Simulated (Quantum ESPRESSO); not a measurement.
# Mn2As: magnetism against biaxial strain, part 2 of 2

Wanted: the trend of the moments of Mn2As with biaxial strain.

Quantum ESPRESSO 7.5; PBE; plane waves with GBRV 1.5 PBE potentials, no spin-orbit coupling.

So far, absolute magnetization (μB): step 2 (biaxial 0.96, ferro ++++) 10.8; step 3 (biaxial 0.96, antiferro ++--) 11.2; step 5 (biaxial 1.04, ferro ++++) 12.9.

## 6. A faulty input

One input was spoiled on purpose, to see how the program answers.

Contents of pw.in:

```
&CONTROL
  calculation = 'scf'
  prefix = 'pwscf'
  outdir = './tmp'
  pseudo_dir = './pseudo'
  disk_io = 'nowf'
  tprnfor = .true.
  tstress = .true.
/
&SYSTEM
  ibrav = 0
  nat = 6
  ntyp = 2
  ecutwfc = 40
  ecutrho = 280
  nbnd = 53
  occupations = 'smearing'
  smearing = 'fd'
  degauss = 0.5
  nspin = 2
  starting_magnetization(1) = 0.2333
  starting_magnetization(2) = 0
/
&ELECTRONS
  conv_thr = 1.2d-08
  electron_maxstep = 60
  mixing_beta = 0.3
/
ATOMIC_SPECIES
Mn     54.9380 mn_pbe_v1.5.uspp.F.UPF
As     74.9216 as_pbe_v1.uspp.F.UPF
CELL_PARAMETERS angstrom
   3.7690000000    0.0000000000    0.0000000000
   0.0000000000    3.7690000000    0.0000000000
   0.0000000000    0.0000000000    6.2780000000
ATOMIC_POSITIONS crystal
Mn      0.0000000000    0.0000000000    0.0000000000
Mn      0.5000000000    0.5000000000    0.0000000000
Mn      0.5000000000    0.0000000000    0.6700000000
Mn      0.0000000000    0.5000000000    0.3300000000
As      0.5000000000    0.0000000000    0.2650000000
As      0.0000000000    0.5000000000    0.7350000000
K_POINTS automatic
8 8 8 0 0 0
```

Command:

```sh
$ OMP_NUM_THREADS=1 mpirun -n 4 pw.x -nk 4 -in pw.in > pw.out
```

The program printed:

```text
[banner, memory and clock lines left out]
Program PWSCF v.7.5 starts

     Message from routine setup:
     using ibrav=0 with symmetry is DISCOURAGED, use correct ibrav instead

     bravais-lattice index     =            0
     lattice parameter (alat)  =       7.1224  a.u.
     unit-cell volume          =     601.8249 (a.u.)^3
     number of atoms/cell      =            6
     number of atomic types    =            2
     number of electrons       =        70.00
     number of Kohn-Sham states=           53
     kinetic-energy cutoff     =      40.0000  Ry
     charge density cutoff     =     280.0000  Ry
     scf convergence threshold =      1.2E-08
     mixing beta               =       0.3000
     number of iterations used =            8  plain     mixing
     Exchange-correlation= SLA  PW   PBE  PBE
                           (   1   4   3   4   0   0   0)

     [... lines left out ...]
     PseudoPot. # 1 for Mn read from file:
     mn_pbe_v1.5.uspp.F.UPF
     Pseudo is Ultrasoft + core correction, Zval = 15.0

     PseudoPot. # 2 for As read from file:
     as_pbe_v1.uspp.F.UPF
     Pseudo is Ultrasoft + core correction, Zval =  5.0

     atomic species   valence    mass     pseudopotential
     Mn               15.00    54.93800     Mn( 1.00)
     As                5.00    74.92160     As( 1.00)

     Starting magnetic structure
     atomic species   magnetization
     Mn              0.233
     As              0.000

     16 Sym. Ops., with inversion, found ( 8 have fractional translation)

   Cartesian axes

     site n.     atom                  positions (alat units)
         1        Mn     tau(   1) = (   0.0000000   0.0000000   0.0000000  )
         2        Mn     tau(   2) = (   0.5000000   0.5000000   0.0000000  )
         3        Mn     tau(   3) = (   0.5000000   0.0000000   1.1160149  )
         4        Mn     tau(   4) = (   0.0000000   0.5000000   0.5496790  )
         5        As     tau(   5) = (   0.5000000   0.0000000   0.4414089  )
         6        As     tau(   6) = (   0.0000000   0.5000000   1.2242850  )

     number of k points=    75  Fermi-Dirac smearing, width (Ry)=  0.5000

     Dense  grid:    47547 G-vectors     FFT dimensions: (  40,  40,  64)

     Smooth grid:    20535 G-vectors     FFT dimensions: (  30,  30,  48)

     Check: negative core charge=   -0.000039
     Generating pointlists ...
     new r_m :   0.2751 (alat units)  1.9595 (a.u.) for type    1
     new r_m :   0.2751 (alat units)  1.9595 (a.u.) for type    2

     Initial potential from superposition of free atoms

     starting charge      67.9992, renormalised to      70.0000
     Starting wfcs are   60 randomized atomic wfcs

     Self-consistent Calculation

     iteration #  1     ecut=    40.00 Ry     beta= 0.30
     Davidson diagonalization with overlap
     ethr =  1.00E-02,  avg # of iterations =  3.1

     total energy              =    -942.34240795 Ry
     estimated scf accuracy    <       3.50819008 Ry

     total magnetization       =     2.32 Bohr mag/cell
     absolute magnetization    =     2.42 Bohr mag/cell

     [... further iterations left out ...]

     iteration # 18     ecut=    40.00 Ry     beta= 0.30
     Davidson diagonalization with overlap
     ethr =  2.78E-11,  avg # of iterations =  5.2

     Magnetic moment per site  (integrated on atomic sphere of radius R)
     atom   1 (R=0.275)  charge= 13.3895  magn= -0.0000
     atom   2 (R=0.275)  charge= 13.3895  magn= -0.0000
     atom   3 (R=0.275)  charge= 13.2121  magn=  0.0000
     atom   4 (R=0.275)  charge= 13.2121  magn=  0.0000
     atom   5 (R=0.275)  charge=  2.8962  magn= -0.0000
     atom   6 (R=0.275)  charge=  2.8962  magn= -0.0000

     End of self-consistent calculation

     Number of k-points >= 100: set verbosity='high' to print the bands.

     the Fermi energy is    14.2704 ev

!    total energy              =    -943.28881753 Ry
     estimated scf accuracy    <          3.8E-09 Ry
     smearing contrib. (-TS)   =     -23.68787724 Ry
     internal energy E=F+TS    =    -919.60094030 Ry

     The total energy is F=E-TS. E is the sum of the following terms:
     one-electron contribution =    -500.96034980 Ry
     hartree contribution      =     285.15719604 Ry
     xc contribution           =    -169.47937000 Ry
     ewald contribution        =    -534.31841654 Ry

     total magnetization       =     0.00 Bohr mag/cell
     absolute magnetization    =     0.00 Bohr mag/cell

     convergence has been achieved in  18 iterations

     Forces acting on atoms (cartesian axes, Ry/au):

     atom    1 type  1   force =     0.00000000    0.00000000    0.00000000
     atom    2 type  1   force =     0.00000000    0.00000000   -0.00000000
     atom    3 type  1   force =     0.00000000    0.00000000   -0.04305109
     atom    4 type  1   force =     0.00000000    0.00000000    0.04305109
     atom    5 type  2   force =     0.00000000    0.00000000    0.14096821
     atom    6 type  2   force =     0.00000000    0.00000000   -0.14096821

     Total force =     0.208449     Total SCF correction =     0.000072

     Computing stress (Cartesian axis) and pressure

          total   stress  (Ry/bohr**3)                   (kbar)     P=     1159.75
   0.00778183   0.00000000   0.00000000         1144.75        0.00        0.00
   0.00000000   0.00778183   0.00000000            0.00     1144.75        0.00
   0.00000000   0.00000000   0.00808785            0.00        0.00     1189.76
```

Run time: 2.9 min. Hardware: 4 MPI ranks of Arm Neoverse V1, shared host; peak memory 0.77 GiB; 12 min of CPU time.

The run converged, but its input is faulty, so its numbers are not to be trusted.

The fault in the input: a smearing width of 0.5 Ry, which is 6.8 eV.

The two runs compared:

```tsv
quantity	this run	same start on sound input	difference
largest moment (μB)	0	3.2436	-3.24
magnetization (μB)	0	10.561	-10.6
absolute magnetization (μB)	0	11.345	-11.3
```

The two runs differ clearly in the largest moment: 0 μB against 3.24 μB.

## 7. All points

The runs not shown differ from these in the moved quantity alone.

Ferrimagnetic means that a moment over 0.15 μB on a transition or rare-earth metal, induced ones included, opposes the net moment. States, by row:

```tsv
biaxial	ferro ++++	antiferro ++--	no spin polarisation
0.96	ferromagnetic	ferrimagnetic	non-magnetic
0.98	ferromagnetic	ferrimagnetic	non-magnetic
1	ferromagnetic	ferrimagnetic	non-magnetic
1.02	ferromagnetic	ferrimagnetic	non-magnetic
1.04	ferromagnetic	ferrimagnetic	non-magnetic
```

Table of largest site moment by biaxial:

```tsv
biaxial (factor)	ferro ++++ (μB)	antiferro ++-- (μB)
0.9600	3.05	3.22
0.9800	3.14	3.36
1.0000	3.24	3.46
1.0200	3.39	3.56
1.0400	3.57	3.66
```

Energy less that of the parallel start against biaxial; values in meV a seeded atom:

```tsv
biaxial (factor)	antiferro ++--	no spin polarisation
0.9600	-72.4	357
0.9800	-85.6	434
1.0000	-102	508
1.0200	-119	584
1.0400	-133	669
```

Table of energy over the lowest by biaxial; values in meV an atom:

```tsv
biaxial (factor)	ferro ++++	antiferro ++--	no spin polarisation
0.9600	58.0	9.69	296
0.9800	57.1	0	346
1.0000	78.3	10.2	417
1.0200	116	36.3	506
1.0400	161	72.3	607
```

## 8. What came out

| Quantity | Value |
| --- | --- |
| moment, parallel start | 3.05 to 3.57 μB |
| states met from these starts | ferrimagnetic and ferromagnetic |

In words: The moment of the parallel start goes from 3.05 μB at 0.96 to 3.57 μB at 1.04. The net moment of the cell goes from 10.1 to 12.2 μB. The radius of the spheres follows the nearest distance, so part of the change of the site moments is the spheres'. The largest moment of the start antiferro ++-- lies between 3.22 and 3.66 μB. The start antiferro ++-- lies under the parallel one at every finished point, by 72.4 to 133 meV a seeded atom.

[Logs and program files are shortened in this print: banners, set-up blocks, solver, clock and traceback lines can be left out without a mark of their own.]

[Logs are printed without paths, hosts, clocks, repeated set-up lines and the standing remarks that a program may print on its own settings, such as how far it seeks lower states.]

[Hosts, paths, dates, database ids (printed as entryN), source tags and the programs' standing remarks are cut or masked in the printed files.]

[Where a cell is said to come from a database of computed structures, the database is the Materials Project.]
